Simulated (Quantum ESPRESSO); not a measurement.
# BP (F-43m): phonons by level of theory, part 5 of 6

Aim: how far do the phonons of BP (F-43m) hang on the functional and the potentials?

Quantum ESPRESSO 7.5; DFT LDA, scalar-relativistic, plane waves, PseudoDojo norm-conserving pseudopotentials.

So far, mean static dielectric tensor (ions relaxed, fixed cell): step 6 (modes with the sum rule) 9.33; step 11 (PBE PseudoDojo norm-conserving, cell volume +4.1 %) 9.25; step 17 (PBE D3(BJ) GBRV ultrasoft, cutoff 40 Ry) 9.30.

**21. Zone-centre response, Wu-Cohen GGA, GBRV ultrasoft**

Level of this step: DFT Wu-Cohen GGA, scalar-relativistic, plane waves, GBRV ultrasoft pseudopotentials (Quantum ESPRESSO).

It starts from a fresh copy of the ground state of step 20.

ph.in

```
phonons
 &inputph
    prefix='x',
    outdir='./tmp',
    fildyn='g.dyn',
    tr2_ph=1.0d-18,
    epsil=.true.,
 /
0.000000000000 0.000000000000 0.000000000000
```

Run with:

```bash
$ OMP_NUM_THREADS=1 mpirun -n 4 ph.x -nk 4 -in ph.in > ph.out
```

What it wrote:

```text
[banners, grids, parts of the stress and lines that vanish by symmetry left out]
[banner, memory and clock lines left out]
Program PHONON v.7.5

[...]
Exchange-correlation= WC
                           (   1   4  11   4   0   0   0)
[...]
kinetic-energy cut-off    =      40.0000  Ry
     charge density cut-off    =     240.0000  Ry
     convergence threshold     =      1.0E-18
[...]
Exchange-correlation= WC
                           (   1   4  11   4   0   0   0)
[...]
q = (   0.0000000   0.0000000   0.0000000 )
     25 Sym.Ops. (with q -> -q+G )
     G cutoff =  221.9692  (   9841 G-vectors)     FFT grid: ( 30, 30, 30)
     G cutoff =  147.9795  (   5209 G-vectors)  smooth grid: ( 25, 25, 25)
     number of k points=    72
[...]
Mode symmetry, T_d (-43m)  point group:
[...]
Dielectric constant
[...]
End of electric fields calculation
          Dielectric constant in cartesian axis
[...]
Ey  (        0.00000       -0.56537       -0.00000 )
      Ez  (        0.00000        0.00000       -0.56537 )
           atom    2  P     Mean Z*:        0.56183
      Ex  (        0.56183       -0.00000       -0.00000 )
      Ey  (       -0.00000        0.56183        0.00000 )
      Ez  (       -0.00000        0.00000        0.56183 )
          Effective charges Sum: Mean:       -0.00354
[...]
Effective charges (d Force / dE) in cartesian axis with asr applied:
           atom    1  B     Mean Z*:       -0.56360
[...]
atom    2  P     Mean Z*:        0.56360
[...]
q = (    0.000000000   0.000000000   0.000000000 )
[...]
freq (    1) =       0.240929 [THz] =       8.036512 [cm-1]
     freq (    2) =       0.240929 [THz] =       8.036512 [cm-1]
     freq (    3) =       0.240929 [THz] =       8.036512 [cm-1]
     freq (    4) =      24.272556 [THz] =     809.645327 [cm-1]
     freq (    5) =      24.272556 [THz] =     809.645327 [cm-1]
     freq (    6) =      24.272556 [THz] =     809.645327 [cm-1]
[...]
Mode symmetry, T_d (-43m)  point group:
     freq (   1-   3) =          8.0  [cm-1]   --> T_2  G_15 P_4   I+R
     freq (   4-   6) =        809.6  [cm-1]   --> T_2  G_15 P_4   I+R
```

Elapsed: 47 s, on 4 MPI ranks of Arm Neoverse N1, shared host.

This step gave:

- miss of the charge sum rule: 0.003540 e
- largest acoustic frequency at the zone centre before the sum rule: 8.04 cm⁻¹
- highest optical zone-centre mode (no LO-TO term): 809.6 cm⁻¹
- lowest optical zone-centre mode: 809.6 cm⁻¹
- mean high-frequency dielectric constant: 9.324
- largest Born charge in size (third of the trace): 0.5654 e

Born charge (rows field, columns displacement), before the sum rule (e), principal values of the symmetric part by kind of site:

| atom | atoms with these values | low | middle | high | mean |
| --- | --- | --- | --- | --- | --- |
| B1 | 1 | -0.5654 | -0.5654 | -0.5654 | -0.5654 |
| P2 | 1 | 0.5618 | 0.5618 | 0.5618 | 0.5618 |

In full for B1:

```
-0.5654  0.0000  0.0000
 0.0000 -0.5654  0.0000
 0.0000  0.0000 -0.5654
```

The acoustic modes at Γ come out as far as 8.0 cm⁻¹ from zero, where they should vanish, a small numerical error; the Born charges miss their sum rule by 0.0035 e, which is good.

**22. Zone-centre analysis, Wu-Cohen GGA, GBRV ultrasoft**

dynmat.in

```
 &input
    fildyn='g.dyn',
    asr='simple',
    fileig='dynmat.eig',
    lperm=.true.,
 /
```

Run with:

```bash
$ dynmat.x -in dynmat.in > dynmat.out
```

What it wrote:

```text
[banners, grids, parts of the stress and lines that vanish by symmetry left out]
[banner, memory and clock lines left out]
Program DYNMAT v.7.5

     Reading Dynamical Matrix from file g.dyn
     ...Force constants read
     ...epsilon and Z* read
     A direction for q was not specified:TO-LO splitting will be absent

     Polarizability (A^3 units)
     multiply by 0.264929 for Clausius-Mossotti correction
        15.313031    0.000000   -0.000000
        -0.000000   15.313031   -0.000000
[...]
IR activities are in (D/A)^2/amu units

# mode   [cm-1]    [THz]      IR
    1      0.00    0.0000    0.0000
    2      0.00    0.0000    0.0000
    3      0.00    0.0000    0.0000
    4    809.54   24.2693    0.9145
    5    809.54   24.2693    0.9145
    6    809.54   24.2693    0.9145

Electronic dielectric permittivity tensor (relative, adimensional)
[...]
... with zone-center polar mode contributions
[...]
0.000000    9.452527    0.000000
         0.000000    0.000000    9.452527
```

The job ended after 0.48 s (1 thread).

Numbers from this step:

```
highest optical zone-centre mode (no LO-TO term) : 809.5 cm⁻¹
lowest optical zone-centre mode                  : 809.5 cm⁻¹
mean static dielectric constant                  : 9.453
```

Unit eigenvectors of the mass-weighted matrix after the sum rule; no LO-TO term. Modes at Γ, with each element's share of the kinetic energy:

| mode | frequency (cm⁻¹) | symmetry | B % | P % |
| --- | --- | --- | --- | --- |
| 1 | 0.0 | acoustic | 26 | 74 |
| 2 | 0.0 | acoustic | 26 | 74 |
| 3 | 0.0 | acoustic | 26 | 74 |
| 4 | 809.5 | T2 | 74 | 26 |
| 5 | 809.5 | T2 | 74 | 26 |
| 6 | 809.5 | T2 | 74 | 26 |

With Wu-Cohen GGA and GBRV ultrasoft the highest optical mode lies at 810 cm⁻¹, -1.4 % from the first level, in a cell 2.4 % larger.

**23. Check by a frozen phonon, Wu-Cohen GGA, GBRV ultrasoft**

The atoms are moved along one mode, by 0.015 Å at most in any Cartesian component, and the restoring forces give its frequency without the response code: a check of the response kernel of this functional.

frozen.in

```
 &control
    calculation='scf',
    prefix='x',
    outdir='./tmp',
    pseudo_dir='./pseudo',
    tprnfor=.true.,
 /
 &system
    ibrav=0,
    nat=2,
    ntyp=2,
    ecutwfc=40.0,
    ecutrho=240.0,
    input_dft='wc',
    occupations='fixed',
    nbnd=6,
 /
 &electrons
    conv_thr=1.0d-11,
    mixing_beta=0.7,
    electron_maxstep=100,
 /
ATOMIC_SPECIES
 B      10.8100  B.upf
 P      30.9738  P.upf
CELL_PARAMETERS angstrom
    -2.261032211    0.000000000    2.261032211
     0.000000000    2.261032211    2.261032211
    -2.261032211    2.261032211    0.000000000
ATOMIC_POSITIONS crystal
 B     -0.003317069   0.003317069  -0.003317069
 P      0.251157559   0.248842441   0.251157559
K_POINTS automatic
 12 12 12 0 0 0
```

Run with:

```bash
$ OMP_NUM_THREADS=1 mpirun -n 4 pw.x -nk 4 -in frozen.in > frozen.out
```

What it wrote:

```text
[banners, grids, parts of the stress and lines that vanish by symmetry left out]
[banner, memory and clock lines left out]
Program PWSCF v.7.5

[...]
Exchange-correlation= WC
                           (   1   4  11   4   0   0   0)
[...]
kinetic-energy cutoff     =      40.0000  Ry
     charge density cutoff     =     240.0000  Ry
     scf convergence threshold =      1.0E-11
[...]
Exchange-correlation= WC
                           (   1   4  11   4   0   0   0)
[...]
4 Sym. Ops. (no inversion) found
[...]
number of k points=   280
[...]
c_bands:  1 eigenvalues not converged
     c_bands:  1 eigenvalues not converged
[...]
End of self-consistent calculation
[...]
highest occupied, lowest unoccupied level (ev):     9.4690   10.4353
!    total energy              =     -21.92766385 Ry
[...]
convergence has been achieved in   9 iterations
[...]
atom    1 type  1   force =    -0.01519364    0.00000000   -0.00000000
     atom    2 type  2   force =     0.01519364   -0.00000000    0.00000000
     Total force =     0.021487     Total SCF correction =     0.000000

     XML data file, charge density, pseudopotentials, collected wavefunctions
```

Run time: 9.9 s. Hardware: 4 MPI ranks.

Read from the output:

```
gap on the k-mesh              : 0.9663 eV
frequency from the forces      : 809.4 cm⁻¹
frequency from linear response : 809.5 cm⁻¹
```

The forces give 809.4 cm⁻¹ against 809.5 cm⁻¹ from linear response after the sum rule.

**24. Relaxation, vdW-DF-cx, GBRV ultrasoft**

The potential files stay those of the level before; they were made for another functional, which input_dft overrides.

This step: DFT vdW-DF-cx, scalar-relativistic, plane waves, GBRV ultrasoft pseudopotentials (Quantum ESPRESSO 7.5).

relax.in

```
 &control
    calculation='vc-relax',
    prefix='x',
    outdir='./tmp',
    pseudo_dir='./pseudo',
    tprnfor=.true.,
    tstress=.true.,
    forc_conv_thr=2.0d-05,
    etot_conv_thr=1.0d-07,
    nstep=40,
 /
 &system
    ibrav=0,
    nat=2,
    ntyp=2,
    ecutwfc=48,
    ecutrho=288.0,
    input_dft='vdw-df-cx',
    occupations='fixed',
    nbnd=6,
 /
 &electrons
    conv_thr=1.0d-11,
    mixing_beta=0.7,
    electron_maxstep=100,
 /
 &ions
 /
 &cell
    press_conv_thr=0.2,
 /
ATOMIC_SPECIES
 B      10.8100  B.upf
 P      30.9738  P.upf
CELL_PARAMETERS angstrom
    -2.243535134    0.000000000    2.243535134
     0.000000000    2.243535134    2.243535134
    -2.243535134    2.243535134    0.000000000
ATOMIC_POSITIONS crystal
 B      0.000000000   0.000000000   0.000000000
 P      0.250000000   0.250000000   0.250000000
K_POINTS automatic
 12 12 12 0 0 0
```

Run with:

```bash
$ OMP_NUM_THREADS=1 mpirun -n 4 pw.x -nk 4 -in relax.in > relax.out
```

What it wrote:

```text
[banners, grids, parts of the stress and lines that vanish by symmetry left out]
[banner, memory and clock lines left out]
Program PWSCF v.7.5

[...]
Exchange-correlation= VDW-DF-CX
                           (   1   4  27   0   1   0   0)
[...]
kinetic-energy cutoff     =      48.0000  Ry
     charge density cutoff     =     288.0000  Ry
     scf convergence threshold =      1.0E-11
[...]
energy convergence thresh.=      1.0E-07
     force convergence thresh. =      2.0E-05
     press convergence thresh. =      2.0E-01
     Exchange-correlation= VDW-DF-CX
                           (   1   4  27   0   1   0   0)
[...]
24 Sym. Ops. (no inversion) found
[...]
number of k points=    72
[...]
End of self-consistent calculation
[...]
highest occupied, lowest unoccupied level (ev):     9.6468   10.8130
[...]
press convergence thresh. =      2.0E-01
     Exchange-correlation= VDW-DF-CX
                           (   1   4  27   0   1   0   0)
[...]
24 Sym. Ops. (no inversion) found
[...]
number of k points=    72
[...]
c_bands:  1 eigenvalues not converged
     c_bands:  1 eigenvalues not converged
     c_bands:  1 eigenvalues not converged
     c_bands:  1 eigenvalues not converged
[...]
End of self-consistent calculation
[...]
highest occupied, lowest unoccupied level (ev):     9.2581   10.4629
!    total energy              =     -21.97416253 Ry
[...]
convergence has been achieved in  11 iterations
[...]
atom    1 type  1   force =    -0.00000000    0.00000000   -0.00000000
     atom    2 type  2   force =     0.00000000   -0.00000000    0.00000000
     Total force =     0.000000     Total SCF correction =     0.000000
[...]
total   stress  (Ry/bohr**3)                   (kbar)     P=       -0.03
[...]
XML data file, charge density, pseudopotentials, collected wavefunctions
```

It took 66 s on 4 MPI ranks; 4.4 min of CPU time.

The steps of the relaxation:

| step | energy less that of the first step (eV) | largest force (eV/Å) | pressure (GPa) | volume (Å³) |
| --- | --- | --- | --- | --- |
| 1 | 0.0000 | 0.0000 | 4.98 | 22.59 |
| 2 | -0.0097 | 0.0000 | 0.51 | 23.16 |
| 3 | -0.0099 | 0.0000 | 0.02 | 23.23 |
| 4 | -0.0099 | 0.0000 | 0.00 | 23.23 |
| 5 | -0.0100 | 0.0000 | 0.00 | 23.23 |

| conventional cell, symmetrised | before | after | change |
| --- | --- | --- | --- |
| a (Å) | 4.487 | 4.530 | +0.9 % |
| b (Å) | 4.487 | 4.530 | +0.9 % |
| c (Å) | 4.487 | 4.530 | +0.9 % |
| volume (Å³/atom) | 11.29 | 11.62 | +2.9 % |

Final coordinates:

```
B P
1.0
    -2.26481    0.00000    2.26481
     0.00000    2.26481    2.26481
    -2.26481    2.26481    0.00000
B P
1 1
Direct
  0.00000 0.00000 0.00000
  0.25000 0.25000 0.25000
```

This step gave:

* volume per atom: 11.62 Å³
* pressure: -0.003000 GPa
* gap on the k-mesh: 1.205 eV

The volume changes by +2.9 % from the cell with which this run began.

**25. Self-consistent run for the response, vdW-DF-cx, GBRV ultrasoft**

scf.in

```
 &control
    calculation='scf',
    prefix='x',
    outdir='./tmp',
    pseudo_dir='./pseudo',
    tprnfor=.true.,
    tstress=.true.,
 /
 &system
    ibrav=0,
    nat=2,
    ntyp=2,
    ecutwfc=40.0,
    ecutrho=240.0,
    input_dft='vdw-df-cx',
    occupations='fixed',
    nbnd=6,
 /
 &electrons
    conv_thr=1.0d-12,
    mixing_beta=0.7,
    electron_maxstep=100,
 /
ATOMIC_SPECIES
 B      10.8100  B.upf
 P      30.9738  P.upf
CELL_PARAMETERS angstrom
    -2.264806945    0.000000000    2.264806945
     0.000000000    2.264806945    2.264806945
    -2.264806945    2.264806945    0.000000000
ATOMIC_POSITIONS crystal
 B      0.000000000   0.000000000   0.000000000
 P      0.250000000   0.250000000   0.250000000
K_POINTS automatic
 12 12 12 0 0 0
```

Run with:

```bash
$ OMP_NUM_THREADS=1 mpirun -n 4 pw.x -nk 4 -in scf.in > scf.out
```

What it wrote:

```text
[banners, grids, parts of the stress and lines that vanish by symmetry left out]
[banner, memory and clock lines left out]
Program PWSCF v.7.5

[...]
Exchange-correlation= VDW-DF-CX
                           (   1   4  27   0   1   0   0)
[...]
kinetic-energy cutoff     =      40.0000  Ry
     charge density cutoff     =     240.0000  Ry
     scf convergence threshold =      1.0E-12
[...]
Exchange-correlation= VDW-DF-CX
                           (   1   4  27   0   1   0   0)
[...]
24 Sym. Ops. (no inversion) found
[...]
number of k points=    72
[...]
End of self-consistent calculation
[...]
highest occupied, lowest unoccupied level (ev):     9.2585   10.4631
!    total energy              =     -21.97409726 Ry
[...]
convergence has been achieved in  14 iterations
[...]
atom    1 type  1   force =     0.00000000   -0.00000000   -0.00000000
     atom    2 type  2   force =    -0.00000000    0.00000000    0.00000000
     Total force =     0.000000     Total SCF correction =     0.000000
[...]
total   stress  (Ry/bohr**3)                   (kbar)     P=        0.13
[...]
XML data file, charge density, pseudopotentials, collected wavefunctions
```

Elapsed: 37 s, on 4 MPI ranks; 2.4 min of CPU time.

Numbers from this step:

```
pressure : 0.01300 GPa
```

**26. Zone-centre response, vdW-DF-cx, GBRV ultrasoft**

It starts from a fresh copy of the ground state of step 25.

ph.in is that of step 21.

Run with:

```bash
$ OMP_NUM_THREADS=1 mpirun -n 4 ph.x -nk 4 -in ph.in > ph.out
```

What it wrote:

```text
[banners, grids, parts of the stress and lines that vanish by symmetry left out]
[banner, memory and clock lines left out]
Program PHONON v.7.5

[...]
Exchange-correlation= VDW-DF-CX
                           (   1   4  27   0   1   0   0)
[...]
kinetic-energy cut-off    =      40.0000  Ry
     charge density cut-off    =     240.0000  Ry
     convergence threshold     =      1.0E-18
[...]
Exchange-correlation= VDW-DF-CX
                           (   1   4  27   0   1   0   0)
[...]
q = (   0.0000000   0.0000000   0.0000000 )
     25 Sym.Ops. (with q -> -q+G )
     G cutoff =  222.7110  (   9841 G-vectors)     FFT grid: ( 30, 30, 30)
     G cutoff =  148.4740  (   5329 G-vectors)  smooth grid: ( 25, 25, 25)
     number of k points=    72
[...]
Mode symmetry, T_d (-43m)  point group:
[...]
Dielectric constant
[...]
End of electric fields calculation
          Dielectric constant in cartesian axis
[...]
Ey  (        0.00000       -0.52312       -0.00000 )
      Ez  (        0.00000       -0.00000       -0.52312 )
           atom    2  P     Mean Z*:        0.52012
      Ex  (        0.52012        0.00000        0.00000 )
      Ey  (        0.00000        0.52012       -0.00000 )
      Ez  (        0.00000       -0.00000        0.52012 )
          Effective charges Sum: Mean:       -0.00300
[...]
Effective charges (d Force / dE) in cartesian axis with asr applied:
           atom    1  B     Mean Z*:       -0.52162
[...]
atom    2  P     Mean Z*:        0.52162
[...]
q = (    0.000000000   0.000000000   0.000000000 )
[...]
freq (    1) =       1.046623 [THz] =      34.911588 [cm-1]
     freq (    2) =       1.046623 [THz] =      34.911588 [cm-1]
     freq (    3) =       1.046623 [THz] =      34.911588 [cm-1]
     freq (    4) =      24.272968 [THz] =     809.659058 [cm-1]
     freq (    5) =      24.272968 [THz] =     809.659058 [cm-1]
     freq (    6) =      24.272968 [THz] =     809.659058 [cm-1]
[...]
Mode symmetry, T_d (-43m)  point group:
     freq (   1-   3) =         34.9  [cm-1]   --> T_2  G_15 P_4   I+R
     freq (   4-   6) =        809.7  [cm-1]   --> T_2  G_15 P_4   I+R
```

It took 1.7 min on 4 MPI ranks; 6.8 min of CPU time.

Numbers from this step:

```
miss of the charge sum rule                                       : 0.003000 e
largest acoustic frequency at the zone centre before the sum rule : 34.91 cm⁻¹
highest optical zone-centre mode (no LO-TO term)                  : 809.7 cm⁻¹
lowest optical zone-centre mode                                   : 809.7 cm⁻¹
mean high-frequency dielectric constant                           : 9.246
largest Born charge in size (third of the trace)                  : 0.5231 e
```

Born charge (rows field, columns displacement), before the sum rule (e), principal values of the symmetric part by kind of site:

| atom | atoms with these values | low | middle | high | mean |
| --- | --- | --- | --- | --- | --- |
| B1 | 1 | -0.5231 | -0.5231 | -0.5231 | -0.5231 |
| P2 | 1 | 0.5201 | 0.5201 | 0.5201 | 0.5201 |

In full for B1:

```
-0.5231  0.0000  0.0000
 0.0000 -0.5231  0.0000
 0.0000  0.0000 -0.5231
```

The acoustic modes at Γ come out as far as 34.9 cm⁻¹ from zero, where they should vanish, a sizeable error of basis and grid or of the response kernel of this functional; the Born charges miss their sum rule by 0.0030 e, which is good.

**27. Modes with the sum rule, vdW-DF-cx, GBRV ultrasoft**

dynmat.in is that of step 22.

Run with:

```bash
$ dynmat.x -in dynmat.in > dynmat.out
```

What it wrote:

```text
[banners, grids, parts of the stress and lines that vanish by symmetry left out]
[banner, memory and clock lines left out]
Program DYNMAT v.7.5

     Reading Dynamical Matrix from file g.dyn
     ...Force constants read
     ...epsilon and Z* read
     A direction for q was not specified:TO-LO splitting will be absent

     Polarizability (A^3 units)
     multiply by 0.266759 for Clausius-Mossotti correction
        15.246253   -0.000000    0.000000
        -0.000000   15.246253   -0.000000
[...]
IR activities are in (D/A)^2/amu units

# mode   [cm-1]    [THz]      IR
    1     -0.00   -0.0000    0.0000
    2      0.00    0.0000    0.0000
    3      0.00    0.0000    0.0000
    4    807.50   24.2081    0.7834
    5    807.50   24.2081    0.7834
    6    807.50   24.2081    0.7834

Electronic dielectric permittivity tensor (relative, adimensional)
[...]
... with zone-center polar mode contributions
[...]
0.000000    9.356400    0.000000
         0.000000    0.000000    9.356400
```

Run time: 0.49 s. Hardware: 1 thread.

Numbers from this step:

- highest optical zone-centre mode (no LO-TO term): 807.5 cm⁻¹
- lowest optical zone-centre mode: 807.5 cm⁻¹
- mean static dielectric constant: 9.356

Unit eigenvectors of the mass-weighted matrix after the sum rule; no LO-TO term. The modes at Γ (shares of kinetic energy by element, %):

| mode | frequency (cm⁻¹) | symmetry | B % | P % |
| --- | --- | --- | --- | --- |
| 1 | 0.0 | acoustic | 26 | 74 |
| 2 | 0.0 | acoustic | 26 | 74 |
| 3 | 0.0 | acoustic | 26 | 74 |
| 4 | 807.5 | T2 | 74 | 26 |
| 5 | 807.5 | T2 | 74 | 26 |
| 6 | 807.5 | T2 | 74 | 26 |

With vdW-DF-cx and GBRV ultrasoft the highest optical mode lies at 808 cm⁻¹, -1.7 % from the first level, in a cell 2.9 % larger.

(Continued in part 6 of 6.)

[Host names and launcher messages were left out of these logs when they were recorded.]

[Logs are printed without paths, hosts, clocks, repeated set-up lines and the standing remarks that a program may print on its own settings, such as how far it seeks lower states.]

[Hosts, paths, dates, database ids (printed as entryN), source tags and the programs' standing remarks are cut or masked in the printed files.]
